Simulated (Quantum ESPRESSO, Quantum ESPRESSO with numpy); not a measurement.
**Band extrema and thermoelectric coefficients of KF (Carobbiite)**

How do electrons and holes move in KF (Carobbiite)? Find the band edges, their curvature and the transport coefficients against doping.

Main program and level: Quantum ESPRESSO 7.5; DFT PBEsol, scalar-relativistic, plane waves, PseudoDojo norm-conserving pseudopotentials.

Most raw output is cut from this account.

### Step 1. Set-up

Symmetry: Fm-3m, No. 225, cubic system. The conventional cell has a = 5.344 Å, b = 5.344 Å, c = 5.344 Å, α = 90.00°, β = 90.00°, γ = 90.00°. Nearest to K lie 6 F at 2.67 Å. Nearest to F lie 6 K at 2.67 Å. Farther neighbours and most contacts between anions are not listed.

### Step 2. A first look on a coarse mesh

A cheap first run: it tells metal from semiconductor and sets the mesh and the occupations of what follows.

File probe.in:

```
 &control
    calculation='scf',
    prefix='x',
    outdir='./tmp',
    pseudo_dir='./pseudo',
    tprnfor=.true.,
    tstress=.true.,
    verbosity='high',
 /
 &system
    ibrav=0,
    nat=2,
    ntyp=2,
    ecutwfc=84.0,
    occupations='smearing',
    smearing='gaussian',
    degauss=0.01,
 /
 &electrons
    conv_thr=1.0d-07,
    mixing_beta=0.7,
    electron_maxstep=100,
 /
ATOMIC_SPECIES
 K      39.0983  K.upf
 F      18.9984  F.upf
CELL_PARAMETERS angstrom
     0.000000000    2.671850000    2.671850000
     2.671850000    0.000000000    2.671850000
     2.671850000    2.671850000    0.000000000
ATOMIC_POSITIONS crystal
 K      0.000000000   0.000000000   0.000000000
 F      0.500000000   0.500000000   0.500000000
K_POINTS automatic
 6 6 6 0 0 0
```

The run is started by

```console
> OMP_NUM_THREADS=1 mpirun -n 8 pw.x -nk 8 -in probe.in > probe.out
```

The job ended after 3.2 s (8 MPI ranks of Intel Xeon Platinum 8259CL at 2.50GHz (Skylake/Cascade Lake), shared host; peak memory 0.08 GiB; 24 s of CPU time).

Numbers from this step:

```
free energy                  : -1487.6487 eV
energy per atom              : -743.8244 eV
volume per atom              : 19.07 Å³
pressure                     : -0.758 GPa
gap on the ground-state mesh : 6.062 eV
```

The cell starts near rest (-0.8 GPa), and the mesh shows a gap of 6.06 eV.

### Step 3. Ground state

The self-consistent density of the unstrained cell, on which its band runs build.

scf.in, as its differences from probe.in of step 2:

```diff
@@ -7,3 +7,2 @@
     tstress=.true.,
-    verbosity='high',
  /
@@ -14,8 +13,7 @@
     ecutwfc=84.0,
-    occupations='smearing',
-    smearing='gaussian',
-    degauss=0.01,
+    occupations='fixed',
+    nbnd=10,
  /
  &electrons
-    conv_thr=1.0d-07,
+    conv_thr=1.0d-12,
     mixing_beta=0.7,
@@ -34,2 +32,2 @@
 K_POINTS automatic
- 6 6 6 0 0 0
+ 8 8 8 0 0 0
```

The run is started by

```console
> OMP_NUM_THREADS=1 mpirun -n 8 pw.x -nk 8 -in scf.in > scf.out
```

Wall time 5.8 s (8 MPI ranks); peak memory 0.08 GiB.

This step gave:

```
pressure : -0.743 GPa
```

At this level the gap is 6.06 eV on the k-mesh of the self-consistent run, which can miss the band edges.

### Step 4. Bands over the whole zone

A mesh of 22×22×22 points at fixed density shows where the extrema lie and feeds the interpolation.

File nscf.in:

```
 &control
  verbosity = 'high'
    calculation='nscf',
    prefix='x',
    outdir='./tmp',
    pseudo_dir='./pseudo',
 /
 &system
  nbnd = 16
    ibrav=0,
    nat=2,
    ntyp=2,
    ecutwfc=84.0,
    occupations='fixed',
 /
 &electrons
  diago_full_acc = .true.
  diago_thr_init = 1.0d-9
    conv_thr=1.0d-12,
    mixing_beta=0.7,
    electron_maxstep=100,
 /
ATOMIC_SPECIES
 K      39.0983  K.upf
 F      18.9984  F.upf
CELL_PARAMETERS angstrom
     0.000000000    2.671850000    2.671850000
     2.671850000    0.000000000    2.671850000
     2.671850000    2.671850000    0.000000000
ATOMIC_POSITIONS crystal
 K      0.000000000   0.000000000   0.000000000
 F      0.500000000   0.500000000   0.500000000
K_POINTS automatic
 22 22 22 0 0 0
```

The run is started by

```console
> OMP_NUM_THREADS=1 mpirun -n 8 pw.x -nk 8 -in nscf.in > nscf.out
```

Wall time 35 s (8 MPI ranks); peak memory 0.08 GiB; 4.6 min of CPU time.

This step gave:

| Property | Result |
| --- | --- |
| gap on the band mesh | 6.062 eV |

### Step 5. Effective masses

The curvature is taken from levels at small steps around each extremum, in 13 directions and at two step lengths.

bands.in, as its differences from nscf.in of step 4:

```diff
@@ -2,3 +2,3 @@
   verbosity = 'high'
-    calculation='nscf',
+    calculation='bands',
     prefix='x',
@@ -32,3 +32,12 @@
  F      0.500000000   0.500000000   0.500000000
-K_POINTS automatic
- 22 22 22 0 0 0
+K_POINTS crystal
+ 159
+   0.000000000  0.000000000  0.000000000 1
+   0.000000000  0.003401905  0.003401905 1
+   0.003401905  0.000000000  0.003401905 1
+   0.003401905  0.003401905  0.000000000 1
+   0.002405510  0.002405510  0.004811020 1
+  -0.002405510  0.002405510  0.000000000 1
+   0.002405510  0.004811020  0.002405510 1
+  -0.002405510  0.000000000  0.002405510 1
+      [... 151 more points cut here ...]
```

The run is started by

```console
> OMP_NUM_THREADS=1 mpirun -n 8 pw.x -nk 8 -in bands.in > bands.out
```

Elapsed: 31 s, on 8 MPI ranks; peak memory 0.08 GiB; 4 min of CPU time.

This step gave:

```
gap                             : 6.062 eV
least direct gap at the extrema : 6.062 eV
```

Principal masses from central differences at 0.008 and 0.03 1/Å; none where several bands meet, where no mass tensor could be fitted or where the gap at the point is too small for a parabola; 0.04 and 0.08 1/Å away from Γ, extrapolated to zero step, since the plane-wave count jumps with k. Band extrema:

```tsv
band	point	k1	k2	k3	valleys in the zone	degeneracy	E - E_VBM (eV)	direct gap there (eV)	m1 (m_e)	m2 (m_e)	m3 (m_e)	DOS mass of one valley (m_e)	conductivity mass (m_e)	non-parabolicity (1/eV)
conduction	Γ	0	0	0	1	1	6.062	6.062	0.541	0.541	0.541	0.541	0.541	-
valence	Γ	0	0	0	1	3	0	6.062	-	-	-	-	-	-
valence	X	0	-0.5	-0.5	3	2	-0.0551	8.187	-	-	-	-	-	-
```

Cartesian directions of the cell. Directional masses, by row:

```tsv
band	point	branch from the edge	offset from the edge (eV)	m along 100 (m_e)	m along 010 (m_e)	m along 001 (m_e)	m along 110 (m_e)	m along 101 (m_e)	m along 011 (m_e)	m along 111 (m_e)
conduction	Γ	1	0	0.541	0.541	0.541	0.541	0.541	0.541	0.541
valence	Γ	1	0	15.3	15.3	15.3	15.3	15.3	15.3	4.34
valence	Γ	2	0	15.3	15.3	15.3	3.2	3.2	3.2	4.34
valence	Γ	3	0	1.04	1.04	1.04	1.39	1.39	1.39	1.57
valence	X	1	0	-	7.27	7.27	13.6	13.6	3.71	5.47
valence	X	2	0	-	1.46	1.46	2.88	2.88	1.81	2.69
```

The band alignment (eV, zero at the valence-band maximum):

```tsv
	energy (eV)
conduction Γ	6.06
valence Γ	0.00
valence Γ	0.00
valence Γ	0.00
valence X	-0.06
valence X	-0.06
```

The refined gap is 6.062 eV, within a few meV of the value on the ground-state mesh. The valence top is threefold here, which spin–orbit coupling would split.

### Step 6. Transport from the interpolated bands

Boltzmann transport with one relaxation time: doping only moves the chemical potential, and τ drops out of the Seebeck and Hall coefficients.

This step: DFT PBEsol, scalar-relativistic, plane waves, PseudoDojo norm-conserving pseudopotentials (Quantum ESPRESSO with numpy post-processing).

This step gave:

```yaml
hole_density_of_states_mass_at_300_k: 19.9 m_e, all valleys
electron_density_of_states_mass_at_300_k: 0.548 m_e, all valleys; rough where light
gap_used: 6.062 eV
```

Rigid bands, constant relaxation time; rows that the mesh does not resolve are left out; x, y and z agree. Transport, by row, the first 40 of 48 rows:

```tsv
T (K)	doping (cm^-3, + holes)	mu - E_VBM (eV)	S x (uV/K)	sigma/tau x (1/(Ω m s))	kappa_e/tau x (W/(m K s))	S² sigma/tau x (W/(m K² s))	R_H, B along z (cm³/C)	Lorenz number (1e-8 V²/K²)	conductivity mass (m_e)	minority/majority carriers	mean S with tau ~ 1/DOS (uV/K)
300	-1.00e21	6.68	-17.1	4.41e19	3.21e14	1.30e10	-0.00624	2.43	0.639	1.30e-112	-8.6
300	-3.00e20	6.35	-37.2	1.44e19	1.03e14	1.99e10	-0.0208	2.38	0.587	1.60e-106	-21.8
300	-1.00e20	6.2	-74.2	4.98e18	3.35e13	2.74e10	-0.0624	2.24	0.566	1.50e-103	-48.6
300	-3.00e19	6.116	-142	1.52e18	9.31e12	3.06e10	-0.208	2.04	0.556	1.30e-101	-106
300	-1.00e19	6.071	-223.1	5.10e17	2.95e12	2.54e10	-0.625	1.93	0.553	2.30e-100	-181.5
300	-3.00e18	6.033	-321.6	1.53e17	8.64e11	1.59e10	-2.08	1.88	0.551	3.30e-99	-277.2
300	-1.00e18	6.003	-414.7	5.12e16	2.86e11	8.80e9	-6.25	1.86	0.551	3.10e-98	-369.4
300	-1.00e17	5.943	-612.4	5.12e15	2.85e10	1.92e9	-62.4	1.85	0.55	3.20e-96	-566.7
300	1.00e17	0.2588	1096	5.42e14	2.78e9	6.50e8	38.3	1.71	5.2	3.30e-96	1014
300	1.00e18	0.1992	897.4	5.42e15	2.78e10	4.36e9	3.83	1.71	5.2	3.30e-98	816.1
300	3.00e18	0.1708	802.7	1.62e16	8.33e10	1.05e10	1.28	1.71	5.2	3.60e-99	721.5
300	1.00e19	0.1397	699	5.42e16	2.78e11	2.65e10	0.383	1.71	5.2	3.30e-100	617.8
300	3.00e19	0.1112	604.4	1.62e17	8.32e11	5.93e10	0.128	1.71	5.2	3.60e-101	523.3
300	1.00e20	0.0799	501.1	5.41e17	2.77e12	1.36e11	0.0383	1.71	5.21	3.20e-102	420.2
300	3.00e20	0.0509	407.4	1.62e18	8.26e12	2.68e11	0.0127	1.7	5.23	3.50e-103	327.4
300	1.00e21	0.0177	307	5.34e18	2.70e13	5.03e11	0.0038	1.68	5.28	2.90e-104	230
600	-1.00e21	6.676	-34.4	4.39e19	6.28e14	5.20e10	-0.00624	2.38	0.642	6.70e-56	-17.9
600	-3.00e20	6.343	-72.5	1.43e19	1.92e14	7.51e10	-0.0208	2.24	0.591	1.40e-52	-45.2
600	-1.00e20	6.185	-132.4	4.93e18	6.07e13	8.63e10	-0.0624	2.06	0.572	9.00e-51	-94.9
600	-3.00e19	6.082	-219.8	1.50e18	1.73e13	7.23e10	-0.208	1.93	0.565	2.20e-49	-175.8
600	-1.00e19	6.013	-309.2	5.01e17	5.64e12	4.79e10	-0.625	1.88	0.562	2.50e-48	-262.7
600	-3.00e18	5.947	-411	1.51e17	1.68e12	2.54e10	-2.08	1.86	0.561	3.00e-47	-363.5
600	-1.00e18	5.889	-505.1	5.02e16	5.58e11	1.28e10	-6.25	1.85	0.561	2.80e-46	-457.3
600	-1.00e17	5.769	-703.3	5.02e15	5.57e10	2.48e9	-62.5	1.85	0.561	2.80e-44	-655.4
600	1.00e17	0.5841	1165	4.21e14	2.52e9	5.71e8	41.4	0.997	6.7	2.80e-44	-
600	1.00e18	0.465	966.7	4.21e15	2.52e10	3.93e9	4.14	0.997	6.7	2.80e-46	923.8
600	3.00e18	0.4082	872	1.26e16	7.55e10	9.60e9	1.38	0.997	6.7	3.10e-47	829.1
600	1.00e19	0.346	768.3	4.21e16	2.52e11	2.48e10	0.414	0.997	6.7	2.80e-48	725.4
600	3.00e19	0.2891	673.6	1.26e17	7.55e11	5.73e10	0.138	0.997	6.7	3.10e-49	630.8
600	1.00e20	0.2267	569.9	4.20e17	2.52e12	1.37e11	0.0414	0.998	6.7	2.80e-50	527.2
600	3.00e20	0.1696	475.3	1.26e18	7.53e12	2.84e11	0.0138	0.998	6.72	3.10e-51	433
600	1.00e21	0.1061	371.8	4.17e18	2.49e13	5.76e11	0.00414	0.998	6.76	2.70e-52	330.8
900	-1.00e21	6.67	-51.3	4.37e19	9.12e14	1.15e11	-0.00624	2.32	0.645	7.00e-37	-27.8
900	-3.00e20	6.33	-103.7	1.42e19	2.71e14	1.52e11	-0.0208	2.13	0.597	1.90e-34	-68.7
900	-1.00e20	6.158	-175.5	4.86e18	8.61e13	1.50e11	-0.0625	1.97	0.58	5.10e-33	-132.4
900	-3.00e19	6.031	-269.6	1.47e18	2.50e13	1.07e11	-0.208	1.88	0.574	8.70e-32	-222.3
900	-1.00e19	5.936	-361.3	4.93e17	8.23e12	6.43e10	-0.625	1.86	0.572	8.90e-31	-312.5
900	-3.00e18	5.84	-464	1.48e17	2.46e12	3.19e10	-2.08	1.85	0.571	1.00e-29	-414.7
900	-1.00e18	5.753	-558.3	4.94e16	8.18e11	1.54e10	-6.25	1.84	0.571	9.40e-29	-508.9
900	-1.00e17	5.574	-756.6	4.94e15	8.18e10	2.83e9	-62.5	1.84	0.571	9.50e-27	-707.1
```

Mean of the diagonal. Seebeck coefficient against p-type doping:

```tsv
p-type doping (cm^-3)	300 K (μV/K)	600 K (μV/K)	900 K (μV/K)
1.0e17	1096	1165	1190
1.0e18	897	967	992
3.0e18	803	872	897
1.0e19	699	768	794
3.0e19	604	674	699
1.0e20	501	570	595
3.0e20	407	475	500
1.0e21	307	372	397
```

The density of states has structure finer than the step of the table below, so its rows give means over 0.5 eV, whole bins alone (the curve runs from -1.5 to 7.54 eV). Peaks (eV: height): -0.50: 6.40, -0.22: 16.5.

The density of states by energy, zero at the valence-band maximum; means over each step:

```tsv
energy (eV)	density of states (states/eV/cell)
-1.0	0.0768
-0.5	6.10
0.0	5.83
0.5	0
1.0	0
1.5	0
2.0	0
2.5	0
3.0	0
3.5	0
4.0	0
4.5	0
5.0	0
5.5	0
6.0	0.0117
6.5	0.0790
7.0	0.137
```

Settings: bands on 22×22×22 points, 2036 star functions (5 a point), sums on 120×120×120; no shift of the gap.

The thermal density-of-states mass of electrons, 0.55 mₑ, agrees with 0.54 mₑ from the curvature and the valley count.

### Step 7. Summary of results

* gap: 6.062 eV, direct
* valence-band maximum: Γ
* conduction-band minimum: Γ
* electron masses (mₑ): 0.541, 0.541, 0.541
* hole masses along [100], from the top branch down (mₑ): 15.3, 15.3, 1.04
* hole masses along [111], from the top branch down (mₑ): 4.34, 4.34, 1.57
* Seebeck coefficient at 300 K, n-type 1e19 cm⁻³ (x, y, z): -223, -223, -223 µV/K
* Seebeck coefficient at 300 K, p-type 1e19 cm⁻³ (x, y, z): 699, 699, 699 µV/K

What this shows: KF (Carobbiite) has a direct gap of 6.06 eV at this level, from Γ to Γ, with conductivity masses of 0.54 mₑ (from the curvature) for electrons and 5.2 mₑ (thermal average) for holes. The conduction valley is nearly isotropic. The valence top is 3-fold degenerate, so holes have several branches whose masses depend on direction. At 1e20 cm⁻³ and 300 K the power factor over τ is larger for holes, by a factor of 5.0; equal relaxation times are assumed, which favours heavy bands. Between 1e17 and 1e18 cm⁻³ the Seebeck coefficient of holes falls by 198 µV/K, the (k/e) ln 10 = 198 µV/K a decade of a non-degenerate gas. Holes this heavy tend to trap themselves as small polarons, for which band transport fails. Holes in wide-gap halides tend to trap themselves and hop, and such crystals are hard to dope, so the p-type rows are formal. Semilocal functionals usually give gaps that are too small, and light masses that are too light along with them. Without spin–orbit coupling the valence top is threefold; the coupling would split off one band and change the heavy-hole masses.

[Launcher and loader lines and one remark on files are left out of these logs.]

[Logs are printed without paths, hosts, clocks, repeated set-up lines and the standing remarks that a program may print on its own settings, such as how far it seeks lower states.]

[Hosts, paths, dates, database ids (printed as entryN), source tags and the programs' standing remarks are cut or masked in the printed files.]
